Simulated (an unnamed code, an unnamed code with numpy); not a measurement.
# Strain and the band edges of Al2O3, part 2 of 2

What does a small strain do to the gap and valleys of Al2O3? The cell was relaxed beforehand at this level; its volume lies 1.4 % under that of the starting entry.

unnamed code; DFT PBEsol, scalar-relativistic, plane waves, PAW; PAW set soft_1.

So far. Step 5 (Strained cell: uniform, -0.5 %): The pressure is 1.69 GPa.

### 8. Strained cell: along y, +0.5 %

A stretch along y gives the potentials and stresses for that axis.

The cell differs from the one that the last finished run ended in (a 5.217 → 5.244 Å, b 5.217 → 5.244 Å; other edges change by under 0.2 %).

input.yaml

```yaml
crystal:
  lattice:
    - [4.3802407915, -2.8823698781, 0.0325163369]
    - [4.3802407915, 2.8823698781, 0.0325163369]
    - [-2.1281110952, 0.0, 4.6348163483]
  atoms:
    - { symbol: Al, position: [0.0737140841, 0.2563432808, 0.5799692983] }
    - { symbol: Al, position: [0.9262859159, 0.7436567192, 0.4200307017] }
    - { symbol: Al, position: [0.2563432808, 0.0737140841, 0.0799692983] }
    - { symbol: Al, position: [0.7436567192, 0.9262859159, 0.9200307017] }
    - { symbol: O, position: [0.1764345195, 0.3948906761, 0.349180378] }
    - { symbol: O, position: [0.042241479, 0.957758521, 0.25] }
    - { symbol: O, position: [0.6051093239, 0.8235654805, 0.150819622] }
    - { symbol: O, position: [0.8235654805, 0.6051093239, 0.650819622] }
    - { symbol: O, position: [0.957758521, 0.042241479, 0.75] }
    - { symbol: O, position: [0.3948906761, 0.1764345195, 0.849180378] }
kpoints:
  mp_grid: { grid: [4, 4, 4] }
hamiltonian:
  xc: pbesol
  pseudopotentials: { kind: paw, paw: { folder: soft_1 }, xc_functional: pbe }
scf:
  occupations: { method: gaussian, width: 0.01 }
  n_extra_bands: 10
output:
  forces: true
  stress: true
  eigenvalues: true
  eigenstates: { kpoints: [[0.0, 0.0, 0.0], [0.0, 0.0, 0.0]] }
  write_potential: true
  volumetric_format: npy
basis:
  ecutwfc: 600.0
relax:
  adjacent_minimum: "off"
  f_tol: 0.002
  max_steps: 30
```

Started as:

```
$ dft run input.yaml --threads 4 --pin off --max-ram 16384MiB --backend cpu --events-out ev --progress --plain --runs-dir out
```

Numbers of over 12 decimals in the logs are rounded to 6 here.

What it wrote:

```text
[...]
Crystal: 10 atoms, lattice volume = 117.432 Å³
Basis set: ecut = 600 eV, 3933 PW (Γ), exchange–correlation on 90×90×90 points (8 copies of the dense FFT grid, shifted against one another)
Bands: 34, of which v1, the nominal top of the filled ones, is band 24 counted from 1 (23 counted from 0)
Symmetry: 4 space group operations
[...]
- { symbol: Al, position: [0.256452, 0.073852, 0.080049] }
    - { symbol: Al, position: [0.743548, 0.926148, 0.919951] }
    - { symbol: O, position: [0.174418, 0.395500, 0.347717] }
    - { symbol: O, position: [0.042192, 0.957808, 0.25] }
    - { symbol: O, position: [0.604500, 0.825582, 0.152283] }
    - { symbol: O, position: [0.825582, 0.604500, 0.652283] }
    - { symbol: O, position: [0.957808, 0.042192, 0.750000] }
    - { symbol: O, position: [0.395500, 0.174418, 0.847717] }
[key lines of the parts left out:]
SCF converged after 2 iterations
Free energy (F): -5477.403825 eV
Fermi energy:    5.838882 eV
P = ⅓ Tr σ = -0.5800 GPa (-5.800 kbar)
```

It took 15 s on 4 threads of Arm Neoverse V1, shared host; peak memory 0.58 GiB; 59 s of CPU time.

From the run's Fermi level; bands 1 to 24 are filled. Levels at the listed points:

```tsv
k1	k2	k3	band 22 (eV)	band 23 (eV)	band 24 (eV)	band 25 (eV)	band 26 (eV)	band 27 (eV)
0	0	0	-2.918	-2.417	-2.289	2.289	5.971	6.854
0	0	0	-2.918	-2.417	-2.289	2.289	5.971	6.854
```

### 9. Strained cell: along y, -0.5 %

The same strain reversed: the difference of the two runs gives the linear term.

The cell differs from the one that the last finished run ended in (a 5.244 → 5.228 Å, b 5.244 → 5.228 Å, γ 66.7 → 66.2°).

input.yaml, as its differences from that of step 8:

```diff
@@ -2,4 +2,4 @@
   lattice:
-    - [4.3802407915, -2.8823698781, 0.0325163369]
-    - [4.3802407915, 2.8823698781, 0.0325163369]
+    - [4.3802407915, -2.8536895808, 0.0325163369]
+    - [4.3802407915, 2.8536895808, 0.0325163369]
     - [-2.1281110952, 0.0, 4.6348163483]
```

What it wrote:

```text
[...]
Crystal: 10 atoms, lattice volume = 116.264 Å³
Basis set: ecut = 600 eV, 3889 PW (Γ), exchange–correlation on 90×90×90 points (8 copies of the dense FFT grid, shifted against one another)
Bands: 34, of which v1, the nominal top of the filled ones, is band 24 counted from 1 (23 counted from 0)
Symmetry: 4 space group operations
[...]
- { symbol: Al, position: [0.256248, 0.073550, 0.079939] }
    - { symbol: Al, position: [0.743752, 0.926450, 0.920061] }
    - { symbol: O, position: [0.178539, 0.394219, 0.350738] }
    - { symbol: O, position: [0.042294, 0.957706, 0.250000] }
    - { symbol: O, position: [0.605781, 0.821461, 0.149262] }
    - { symbol: O, position: [0.821461, 0.605781, 0.649262] }
    - { symbol: O, position: [0.957706, 0.042294, 0.75] }
    - { symbol: O, position: [0.394219, 0.178539, 0.850738] }
[key lines of the parts left out:]
SCF converged after 5 iterations
Free energy (F): -5477.403862 eV
Fermi energy:    5.958928 eV
P = ⅓ Tr σ = 0.5731 GPa (5.731 kbar)
```

Elapsed: 13 s, on 4 threads; peak memory 0.57 GiB; 51 s of CPU time.

From the run's Fermi level; bands 1 to 24 are filled. Levels at the listed points:

```tsv
k1	k2	k3	band 22 (eV)	band 23 (eV)	band 24 (eV)	band 25 (eV)	band 26 (eV)	band 27 (eV)
0	0	0	-2.923	-2.426	-2.306	2.306	6.021	6.896
0	0	0	-2.923	-2.426	-2.306	2.306	6.021	6.896
```

### 10. Strained cell: along z, +0.5 %

A stretch along z gives the potentials and stresses for that axis.

The cell differs from the one that the last finished run ended in (c 5.100 → 5.121 Å, γ 66.2 → 66.4°; other edges change by under 0.2 %).

input.yaml, as its differences from that of step 9:

```diff
@@ -2,5 +2,5 @@
   lattice:
-    - [4.3802407915, -2.8536895808, 0.0325163369]
-    - [4.3802407915, 2.8536895808, 0.0325163369]
-    - [-2.1281110952, 0.0, 4.6348163483]
+    - [4.3802407915, -2.8680297294, 0.0326789186]
+    - [4.3802407915, 2.8680297294, 0.0326789186]
+    - [-2.1281110952, 0.0, 4.6579904301]
   atoms:
```

What it wrote:

```text
[...]
Crystal: 10 atoms, lattice volume = 117.432 Å³
Basis set: ecut = 600 eV, 3927 PW (Γ), exchange–correlation on 90×90×90 points (8 copies of the dense FFT grid, shifted against one another)
Bands: 34, of which v1, the nominal top of the filled ones, is band 24 counted from 1 (23 counted from 0)
Symmetry: 4 space group operations
[...]
- { symbol: Al, position: [0.255751, 0.074525, 0.079544] }
    - { symbol: Al, position: [0.744249, 0.925475, 0.920456] }
    - { symbol: O, position: [0.175555, 0.395108, 0.348472] }
    - { symbol: O, position: [0.041614, 0.958386, 0.250000] }
    - { symbol: O, position: [0.604892, 0.824445, 0.151528] }
    - { symbol: O, position: [0.824445, 0.604892, 0.651528] }
    - { symbol: O, position: [0.958386, 0.041614, 0.75] }
    - { symbol: O, position: [0.395108, 0.175555, 0.848472] }
[key lines of the parts left out:]
SCF converged after 4 iterations
Free energy (F): -5477.403165 eV
Fermi energy:    5.842016 eV
P = ⅓ Tr σ = -0.6365 GPa (-6.365 kbar)
```

Elapsed: 15 s, on 4 threads; peak memory 0.56 GiB.

From the run's Fermi level; bands 1 to 24 are filled. Levels at the listed points:

```tsv
k1	k2	k3	band 22 (eV)	band 23 (eV)	band 24 (eV)	band 25 (eV)	band 26 (eV)	band 27 (eV)
0	0	0	-2.908	-2.417	-2.284	2.284	5.991	6.877
0	0	0	-2.908	-2.417	-2.284	2.284	5.991	6.877
```

### 11. Strained cell: along z, -0.5 %

The opposite sign, so that central differences cancel the even orders.

The cell differs from the one that the last finished run ended in (c 5.121 → 5.079 Å).

input.yaml, as its differences from that of step 10:

```diff
@@ -2,5 +2,5 @@
   lattice:
-    - [4.3802407915, -2.8680297294, 0.0326789186]
-    - [4.3802407915, 2.8680297294, 0.0326789186]
-    - [-2.1281110952, 0.0, 4.6579904301]
+    - [4.3802407915, -2.8680297294, 0.0323537553]
+    - [4.3802407915, 2.8680297294, 0.0323537553]
+    - [-2.1281110952, 0.0, 4.6116422666]
   atoms:
```

What it wrote:

```text
[...]
Crystal: 10 atoms, lattice volume = 116.264 Å³
Basis set: ecut = 600 eV, 3899 PW (Γ), exchange–correlation on 90×90×90 points (8 copies of the dense FFT grid, shifted against one another)
Bands: 34, of which v1, the nominal top of the filled ones, is band 24 counted from 1 (23 counted from 0)
Symmetry: 4 space group operations
[...]
- { symbol: Al, position: [0.256947, 0.072890, 0.080428] }
    - { symbol: Al, position: [0.743053, 0.927110, 0.919572] }
    - { symbol: O, position: [0.177347, 0.394659, 0.349949] }
    - { symbol: O, position: [0.042901, 0.957099, 0.25] }
    - { symbol: O, position: [0.605341, 0.822653, 0.150051] }
    - { symbol: O, position: [0.822653, 0.605341, 0.650051] }
    - { symbol: O, position: [0.957099, 0.042901, 0.75] }
    - { symbol: O, position: [0.394659, 0.177347, 0.849949] }
[key lines of the parts left out:]
SCF converged after 4 iterations
Free energy (F): -5477.403165 eV
Fermi energy:    5.955643 eV
P = ⅓ Tr σ = 0.6401 GPa (6.401 kbar)
```

Run time: 15 s. Hardware: 4 threads; peak memory 0.57 GiB.

From the run's Fermi level; bands 1 to 24 are filled. Levels at the listed points:

```tsv
k1	k2	k3	band 22 (eV)	band 23 (eV)	band 24 (eV)	band 25 (eV)	band 26 (eV)	band 27 (eV)
0	0	0	-2.927	-2.425	-2.311	2.311	5.999	6.873
0	0	0	-2.927	-2.425	-2.311	2.311	5.999	6.873
```

### 12. Deformation potentials

Levels of different cells share no zero. Differences between bands need none; single edges are taken against the potential at the nuclei.

This step: DFT PBEsol, scalar-relativistic, plane waves, PAW; PAW set soft_1 (unnamed code with numpy post-processing).

This step gave:

```
modulus for uniform scaling (Voigt)     : 110.7 GPa
conduction volume potential             : -3.451 eV, from the electrostatic potential at the nuclei
valence volume potential                : 0.861 eV, from the electrostatic potential at the nuclei
longitudinal constants                  : 154.6, 173.3, 248.5 GPa, along x, y and z of the run's Cartesian frame, ions relaxed
effective acoustic potentials           : 3.48, 1.23 eV, electrons and holes, as the scattering model takes them: the volume part, with a shear part where a uniaxial potential or b and d were obtained; below cubic symmetry the r.m.s. over the strain directions that were run, each counted once
volume deformation potential of the gap : -4.312 eV, dE_gap/dlnV
```

Central differences at +-0.005; hydro per unit volume strain; mean over a degenerate set; potential at the nuclei: smooth potential under a Gaussian of 0.2 Å, mean over atoms; neither reference gives absolute potentials. Deformation, by row:

```tsv
strain	band	point	kx (Å⁻¹)	ky (Å⁻¹)	kz (Å⁻¹)	dE/d(strain), from the electrostatic potential at the nuclei (eV)	the same from the deepest semicore band (eV)	lowest branch less the mean (eV)	highest branch less the mean (eV)
hydro	conduction	Γ	0	0	0	-3.451	-	-	-
hydro	valence	Γ	0	0	0	0.861	-	-	-
xx	conduction	Γ	0	0	0	-3.86	-	-	-
xx	valence	Γ	0	0	0	0.072	-	-	-
yy	conduction	Γ	0	0	0	-3.104	-	-	-
yy	valence	Γ	0	0	0	0.394	-	-	-
zz	conduction	Γ	0	0	0	-3.425	-	-	-
zz	valence	Γ	0	0	0	2.087	-	-	-
```

One per cent more volume, by uniform scaling, moves the gap of 4.60 eV by -43 meV.

### 13. Summary of results

| Property | Result |
| --- | --- |
| modulus for uniform scaling (Voigt) | 110.7 GPa |
| conduction volume potential | -3.451 eV, from the electrostatic potential at the nuclei |
| valence volume potential | 0.861 eV, from the electrostatic potential at the nuclei |
| longitudinal constants | 154.6, 173.3, 248.5 GPa, along x, y and z of the run's Cartesian frame, ions relaxed |
| effective acoustic potentials | 3.48, 1.23 eV, electrons and holes, as the scattering model takes them: the volume part, with a shear part where a uniaxial potential or b and d were obtained; below cubic symmetry the r.m.s. over the strain directions that were run, each counted once |
| volume deformation potential of the gap | -4.312 eV, dE_gap/dlnV |

What this shows: The gap changes by -4.31 eV per unit of uniform volume strain; no pressure coefficient is given, since the simple scheme used here fails for monoclinic and triclinic cells, for very soft cells and where levels near the edge can cross. Uniform shrinking of the cell opens the gap. Differences between bands need no reference. Shifts of a single edge depend on the reference, and the one used here is not absolute. The PAW files were made for PBE, whichever functional acts on the valence electrons.

[Launcher and loader lines and one remark on files are left out of these logs.]

[Logs are printed without paths, hosts, clocks, repeated set-up lines and the standing remarks that a program may print on its own settings, such as how far it seeks lower states.]

[Hosts, paths, dates, database ids (printed as entryN), source tags and the programs' standing remarks are cut or masked in the printed files.]
